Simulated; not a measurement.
# BaLiF3 with a F vacancy: unfolded bands, part 3 of 4

Wanted: the spectral function A(k,E) of BaLiF3 with a F vacancy along the parent's path. Spin–orbit coupling is left out of the bands throughout.

DFT, LDA, plane-wave PAW, default files, scalar-relativistic.

So far, gap on the path (eV): step 2 (the host crystal) 6.57.

### 4. Effective bands (continued)

A(k,E), total, spin up over k along the path and E. Zero: Fermi level.

Ten even steps from '_' (0.0 eV⁻¹) to '@' (5.5 eV⁻¹), each cell a mean:
```
__________..--..__::::..______..::--______..++::______::..__
....____..::::----..::..........----==....==::::....::--::--
____::::::..______....::______::..__..==--______::----..____
::--..________________::::..--..____________________________
::..____________________..::..______________________________
________________________________________..__________..______
____________________________________________________________
____________________________________________________________
____________________________________________________________
____________________________________________________________
____________________________________________________________
____________________________________________________________
____________________________________________________________
==::..________........::--==--::....::--::..______::::......
++********##########******++**++++##@@@@@@@@%%##**%%@@@@%%##
--==++++++++++++**++****==--==##@@##++====++**++++====++****
++++**++++****++==++====++++++--......____..--++++::__..--==
______....__________..________..........................____
____________________________________________________________
____________________________________________________________
____________________________________________________________
____________________________________________________________
```
Columns: k along the path (Å⁻¹) from 0 to 5.96 (not evenly spaced); rows upwards: E (eV) from -11.7 to 3.61.

A(k,E), total, spin dn over k along the path and E. Zero: Fermi level.

Ten even steps from '_' (0.0 eV⁻¹) to '@' (5.5 eV⁻¹), each cell a mean:
```
____..____..--..__::::..______..----______..++..______..::__
....__....::::----::............----==..::==..::::..::------
__..::::::__________....______--..__..==--______..----______
::::..________________..::::--______________________________
::....________________..::::..________....__________..______
..________________________..________________________________
____________________________________________________________
____________________________________________________________
____________________________________________________________
____________________________________________________________
____________________________________________________________
____________________________________________________________
____________________________________________________________
==--..________........::--==--::::..::----..______::::......
++********##########******++**++++##@@@@@@@@%%%%**%%@@@@%%##
--==++++++++++++**++**++==--==##@@##++====++**++++====++++**
++++**++++****++++++====++++++--......____..--++++::__..--==
______....__________..________..........................____
____________________________________________________________
____________________________________________________________
____________________________________________________________
____________________________________________________________
```
Columns: k along the path (Å⁻¹) from 0 to 5.96 (not evenly spaced); rows upwards: E (eV) from -11.7 to 3.61.

Peaks of A(k,E) at the labelled points: for each region the eleven nearest the zero at most, each over 6 % of that point's highest, less those above the energy where the solved bands run out; weight and spread sum the levels within three half widths or 0.3 eV, so near peaks share levels. Peaks of the spectral function:

| point | weight on | E (eV) | A (1/eV) | weight near the peak | rms spread of levels (eV) |
| --- | --- | --- | --- | --- | --- |
| Γ | total | -6.82 | 11.94 | 4.53 | 0.064 |
| Γ | total | -6.74 | 12.65 | 4.53 | 0.064 |
| Γ | total | -6.04 | 19.42 | 5.324 | 0.055 |
| Γ | total | -0.62 | 2.394 | 0.577 | 0 |
| Γ | total | 0.08 | 3.206 | 0.75 | 0 |
| Γ | total | 0.66 | 5.907 | 1.993 | 0.054 |
| Γ | total | 0.72 | 6.062 | 2.878 | 0.136 |
| Γ | total | 0.96 | 4.825 | 2.7 | 0.163 |
| Γ | total | 1.12 | 4.197 | 1.704 | 0.087 |
| Γ | total | 2.48 | 3.043 | 0.952 | 0.048 |
| X | total | -8.2 | 16.19 | 4.367 | 0.071 |
| X | total | -7.9 | 3.512 | 0.614 | 0.091 |
| X | total | -7.54 | 8.484 | 4.52 | 0.13 |
| X | total | -7.3 | 10.6 | 4.615 | 0.137 |
| X | total | -6.84 | 9.536 | 2.859 | 0.135 |
| X | total | -6.46 | 17.76 | 5.163 | 0.069 |
| X | total | -0.38 | 1.121 | 0.273 | 0 |
| X | total | 2.16 | 6.363 | 3.271 | 0.138 |
| X | total | 2.4 | 5.461 | 2.294 | 0.113 |
| M | total | -8.2 | 7.771 | 3.278 | 0.118 |
| M | total | -7.96 | 6.751 | 3.578 | 0.132 |
| M | total | -7.38 | 14.46 | 5.324 | 0.095 |
| M | total | -6.6 | 16.74 | 6.266 | 0.149 |
| M | total | -6.32 | 8.638 | 6.868 | 0.185 |
| M | total | 2.58 | 6.433 | 2.813 | 0.149 |
| M | total | 2.86 | 6.585 | 3.317 | 0.151 |
| R | total | -8.62 | 6.781 | 1.686 | 0.006 |
| R | total | -7.24 | 3.353 | 0.673 | 0.068 |
| R | total | -6.86 | 16.94 | 4.885 | 0.049 |
| R | total | -6.22 | 24.91 | 8.76 | 0.069 |
| R | total | -0.38 | 1.972 | 0.483 | 0 |
| R | total | 0.46 | 2.311 | 0.567 | 0 |
| R | total | 2.08 | 14.57 | 4.368 | 0.088 |
| R | total | 2.38 | 3.605 | 2.714 | 0.132 |

The DOS has structure finer than the step of the table below, so its rows give means over 1 eV, whole bins alone (the curve runs from -30.0 to 3.42 eV). Peaks (eV: height): total -25.0: 47.4, -14.3: 36.0, -7.0: 42.1, -6.4: 42.4; F 2p -7.0: 39.8, -6.4: 41.5; Li 2p* -0.2: 1.63, 2.0: 5.10, 2.5: 10.9; Ba 6p -7.1: 1.29; Ba 6s -25.3: 1.40, 2.5: 1.89, 2.9: 1.91, 3.3: 2.07.

* holds the states left over by the projection beside any projected weight of its own. DOS against E, zero at the Fermi level; means over each step; 7 of 9 lines; values in states/eV/cell:

| E (eV) | total | F 2p | Li 2p* | Ba 6p | Ba 6s | Li 2s | F 2s |
| --- | --- | --- | --- | --- | --- | --- | --- |
| -29 | 8.00 | 0.0603 | 0 | 0 | 0.148 | 0.313 | 0.0678 |
| -28 | 0 | 0 | 0 | 0 | 0 | 0 | 0 |
| -27 | 0 | 0 | 0 | 0 | 0 | 0 | 0 |
| -26 | 0.151 | 9.0e-5 | 0 | 0 | 0.00793 | 0.0107 | 0.131 |
| -25 | 21.8 | 0.0185 | 0 | 0 | 0.534 | 0.532 | 20.6 |
| -24 | 5.6e-4 | 0 | 0 | 0 | 0 | 0 | 5.6e-4 |
| -23 | 0 | 0 | 0 | 0 | 0 | 0 | 0 |
| -22 | 0 | 0 | 0 | 0 | 0 | 0 | 0 |
| -21 | 0 | 0 | 0 | 0 | 0 | 0 | 0 |
| -20 | 0 | 0 | 0 | 0 | 0 | 0 | 0 |
| -19 | 0 | 0 | 0 | 0 | 0 | 0 | 0 |
| -18 | 0 | 0 | 0 | 0 | 0 | 0 | 0 |
| -17 | 0 | 0 | 0 | 0 | 0 | 0 | 0 |
| -16 | 0 | 0 | 0 | 0 | 0 | 0 | 0 |
| -15 | 5.04 | 0.348 | 0 | 0 | 0.00684 | 0.0155 | 0.0384 |
| -14 | 19.0 | 0.703 | 0 | 0 | 0.0635 | 0.0825 | 0.167 |
| -13 | 0 | 0 | 0 | 0 | 0 | 0 | 0 |
| -12 | 0 | 0 | 0 | 0 | 0 | 0 | 0 |
| -11 | 0 | 0 | 0 | 0 | 0 | 0 | 0 |
| -10 | 0 | 0 | 0 | 0 | 0 | 0 | 0 |
| -9 | 0.663 | 0.609 | 0.00759 | 0.00124 | 0.00428 | 0.0400 | 0.00123 |
| -8 | 17.5 | 16.2 | 0.364 | 0.228 | 0.357 | 0.272 | 0.0378 |
| -7 | 31.7 | 30.2 | 0.576 | 0.715 | 0.160 | 0.100 | 0.0381 |
| -6 | 16.1 | 15.8 | 0.134 | 0.157 | 0.0238 | 0.0104 | 0.00686 |
| -5 | 0 | 0 | 0 | 0 | 0 | 0 | 0 |
| -4 | 0 | 0 | 0 | 0 | 0 | 0 | 0 |
| -3 | 0 | 0 | 0 | 0 | 0 | 0 | 0 |
| -2 | 0 | 0 | 0 | 0 | 0 | 0 | 0 |
| -1 | 0.0368 | 0.00151 | 0.0184 | 2.4e-4 | 0.00721 | 0.00768 | 0.00176 |
| 0 | 1.17 | 0.0607 | 0.567 | 0.0170 | 0.246 | 0.241 | 0.0358 |
| 1 | 1.94 | 0.0540 | 1.41 | 0.0124 | 0.248 | 0.180 | 0.0330 |
| 2 | 6.10 | 0.146 | 5.08 | 0.00946 | 0.595 | 0.209 | 0.0602 |

Simulated valence spectra by photon energy, shown to 13 eV, since a deeper line would dwarf them at some energies; the 100 % can be that line's tail at the edge; this run's widths, added to any smearing of the DOS itself: Gaussian 0.15 eV, Lorentzian 0.1 eV plus 0.08 an eV of depth. The intensity by binding energy, zero at the Fermi level; values in % of the maximum within 13 eV:

| binding energy (eV) | 21.2 eV | 60 eV | 600 eV | 1486.7 eV | 8047.8 eV |
| --- | --- | --- | --- | --- | --- |
| -1.0 | 0.414 | 0.436 | 0.938 | 1.80 | 1.39 |
| -0.5 | 0.490 | 0.502 | 1.05 | 1.98 | 1.53 |
| 0.0 | 1.16 | 0.838 | 2.17 | 4.16 | 3.46 |
| 0.5 | 1.10 | 0.861 | 2.15 | 4.03 | 3.17 |
| 1.0 | 0.752 | 0.768 | 1.41 | 2.46 | 1.83 |
| 1.5 | 0.871 | 0.900 | 1.55 | 2.59 | 1.88 |
| 2.0 | 1.05 | 1.08 | 1.76 | 2.82 | 2.00 |
| 2.5 | 1.30 | 1.34 | 2.05 | 3.12 | 2.15 |
| 3.0 | 1.66 | 1.70 | 2.45 | 3.51 | 2.33 |
| 3.5 | 2.19 | 2.24 | 3.03 | 4.03 | 2.53 |
| 4.0 | 3.05 | 3.10 | 3.94 | 4.77 | 2.78 |
| 4.5 | 4.57 | 4.62 | 5.50 | 5.96 | 3.09 |
| 5.0 | 7.72 | 7.77 | 8.68 | 8.19 | 3.51 |
| 5.5 | 16.5 | 16.6 | 17.4 | 13.9 | 4.24 |
| 6.0 | 53.4 | 53.5 | 53.7 | 37.0 | 6.27 |
| 6.5 | 97.1 | 97.2 | 96.9 | 64.8 | 9.15 |
| 7.0 | 98.2 | 98.1 | 98.3 | 66.9 | 10.7 |
| 7.5 | 73.3 | 73.3 | 74.3 | 52.8 | 11.0 |
| 8.0 | 54.1 | 54.0 | 55.5 | 41.5 | 10.6 |
| 8.5 | 30.5 | 30.3 | 32.2 | 27.0 | 9.44 |
| 9.0 | 12.2 | 12.2 | 14.5 | 16.5 | 9.17 |
| 9.5 | 6.15 | 6.26 | 9.03 | 14.2 | 10.3 |
| 10.0 | 3.79 | 3.95 | 7.27 | 14.9 | 12.3 |
| 10.5 | 2.61 | 2.81 | 6.89 | 17.2 | 15.3 |
| 11.0 | 1.91 | 2.17 | 7.35 | 21.2 | 19.7 |
| 11.5 | - | 1.81 | 8.67 | 27.9 | 26.7 |
| 12.0 | - | 1.64 | 11.3 | 39.3 | 38.4 |
| 12.5 | - | 1.67 | 16.5 | 60.8 | 60.2 |

Maxima picked by a test of local sharpness, so broad peaks and shoulders can be missing; peaks within 0.45 eV of a curve's cut are left out. Valence peaks, by row:

| photon energy (eV) | binding energy (eV) | height (% of the maximum within 13 eV) | main shell | its share (%) |
| --- | --- | --- | --- | --- |
| 21.2 | 6.85 | 100 | F 2p | 99.53 |
| 60 | 25.05 | 10.09 | F 2s | 97.6 |
| 60 | 14.3 | 5.879 | Ba 5p | 55.11 |
| 60 | 6.85 | 100 | F 2p | 99.84 |
| 600 | 28.9 | 37.82 | Ba 5s | 66.69 |
| 600 | 25.05 | 164.4 | F 2s | 98.02 |
| 600 | 14.25 | 113.7 | Ba 5p | 94.2 |
| 600 | 6.85 | 100 | F 2p | 97.24 |
| 600 | 0.2 | 4.063 | F 2s | 48.38 |
| 1487 | 29 | 118.9 | Ba 5s | 80.6 |
| 1487 | 25.05 | 313.9 | F 2s | 96.18 |
| 1487 | 14.25 | 453.5 | Ba 5p | 97.82 |
| 1487 | 6.9 | 67.72 | F 2p | 87.91 |
| 1487 | 0.2 | 7.932 | F 2s | 46.43 |
| 8048 | 29.05 | 183.7 | Ba 5s | 94.77 |
| 8048 | 25.1 | 135.5 | F 2s | 85.64 |
| 8048 | 14.25 | 458.3 | Ba 5p | 99.02 |
| 8048 | 0.2 | 6.847 | Ba 6s | 58.06 |

Shapes are the site's partial DOS without matrix elements, which overweights lines from ligand s bands. Intensity against emission energy less the core level's binding energy, zero at the Fermi level; read off at these points; values in % of the unpolarised maximum:

| emission energy less the core level's binding energy (eV) | F K | F K, E along x | F K, E along y | F K, E along z |
| --- | --- | --- | --- | --- |
| -29.0 | 0.135 | 0.132 | 0.139 | 0.132 |
| -28.0 | 0.119 | 0.117 | 0.121 | 0.117 |
| -27.0 | 0.110 | 0.109 | 0.111 | 0.109 |
| -26.0 | 0.119 | 0.119 | 0.120 | 0.119 |
| -25.0 | 0.136 | 0.136 | 0.135 | 0.136 |
| -24.0 | 0.138 | 0.138 | 0.138 | 0.138 |
| -23.0 | 0.148 | 0.148 | 0.148 | 0.148 |
| -22.0 | 0.166 | 0.166 | 0.167 | 0.166 |
| -21.0 | 0.192 | 0.191 | 0.193 | 0.191 |
| -20.0 | 0.226 | 0.225 | 0.228 | 0.225 |
| -19.0 | 0.274 | 0.273 | 0.277 | 0.273 |
| -18.0 | 0.345 | 0.343 | 0.349 | 0.343 |
| -17.0 | 0.466 | 0.461 | 0.474 | 0.461 |
| -16.0 | 0.738 | 0.726 | 0.761 | 0.726 |
| -15.0 | 1.69 | 1.64 | 1.78 | 1.64 |
| -14.0 | 2.21 | 2.16 | 2.31 | 2.16 |
| -13.0 | 1.39 | 1.37 | 1.41 | 1.37 |
| -12.0 | 1.58 | 1.58 | 1.58 | 1.58 |
| -11.0 | 2.40 | 2.41 | 2.39 | 2.41 |
| -10.0 | 4.64 | 4.67 | 4.58 | 4.67 |
| -9.0 | 14.4 | 14.5 | 14.1 | 14.5 |
| -8.0 | 55.4 | 57.0 | 52.2 | 57.0 |
| -7.0 | 97.6 | 94.5 | 104 | 94.5 |
| -6.9 | 99.3 | 96.2 | 106 | 96.2 |
| -6.8 | 99.9 | 97.0 | 106 | 97.0 |
| -6.7 | 99.5 | 97.2 | 104 | 97.2 |
| -6.0 | 56.4 | 57.9 | 53.4 | 57.9 |
| -5.0 | 9.52 | 9.63 | 9.31 | 9.63 |
| -4.0 | 3.76 | 3.78 | 3.73 | 3.78 |
| -3.0 | 2.05 | 2.05 | 2.04 | 2.05 |
| -2.0 | 1.29 | 1.30 | 1.29 | 1.30 |
| -1.0 | 0.909 | 0.908 | 0.911 | 0.908 |
| 0.0 | 0.857 | 0.828 | 0.903 | 0.828 |
| 1.0 | 0.506 | 0.505 | 0.507 | 0.505 |

Shapes are the site's partial DOS without matrix elements, which overweights lines from ligand s bands. Emission peaks, by row:

| line | energy (eV) | height (%) |
| --- | --- | --- |
| F K | -6.8 | 100 |
| F K, E along x | -6.7 | 97.28 |
| F K, E along y | -6.85 | 106 |
| F K, E along z | -6.7 | 97.28 |

Spin density in the bc plane at fractional x = 0.500, through the centre, with atoms of Ba and F and Li within 0.45 Å of it.

Ten even steps from '_' (0.000 e/Å³) to '@' (0.065 e/Å³), each cell a mean:
```
______________....____....__________..
______________..____..::..____________
____________________....______________
____________________________..________
__________________________..==..______
____________________________..________
__________________________________....
____..__________________________..::..
__..________________..__________....__
______....::::::..____________________
____::--========::..________________..
__::==****##**++==::______________....
..--**##%%@@%%**==::__________________
..==**%%@@@@@@##==::__________________
::==##%%@@@@%%**==..__________________
::==**%%%%%%##**--..__________________
::==++**##****==::____..______________
..::========--::____..________________
__..::::::....________________________
```
Columns run along b (6.9 Å), rows up along c (6.9 Å). Atoms in or near the plane, at fractional coordinates: Ba at (0.50, 0.00), Ba at (0.00, 0.50), F at (0.75, 0.75), Li at (0.51, 0.51), Li at (0.99, 0.99).

Wall times of the underlying runs (cutoff 420 eV), all on 4 threads of Arm Neoverse N1, shared host:

| run | level | formula | atoms | k-mesh | dense mesh | wall time |
| --- | --- | --- | --- | --- | --- | --- |
| SCF, bands and DOS | LDA | BaLiF3 | 5 | 8×8×8 | 10×10×10 | 6.1 s |
| relaxation of atoms | LDA, spin-polarised | Ba4Li4F11 | 19 | 4×4×4 | – | 4.7 min |
| SCF, states at listed k-points and DOS | LDA, spin-polarised | Ba4Li4F11 | 19 | 4×4×4 | – | 3.6 min |

(Continued in part 4 of 4.)

[Logs are printed without paths, hosts, clocks, repeated set-up lines and the standing remarks that a program may print on its own settings, such as how far it seeks lower states.]

[Hosts, paths, dates, database ids (printed as entryN), source tags and the programs' standing remarks are cut or masked in the printed files.]

[Maps of the electrostatic potential energy from the program leave out the sawtooth potential of an applied field or a dipole correction, so their vacuum need not be flat; work functions include it.]
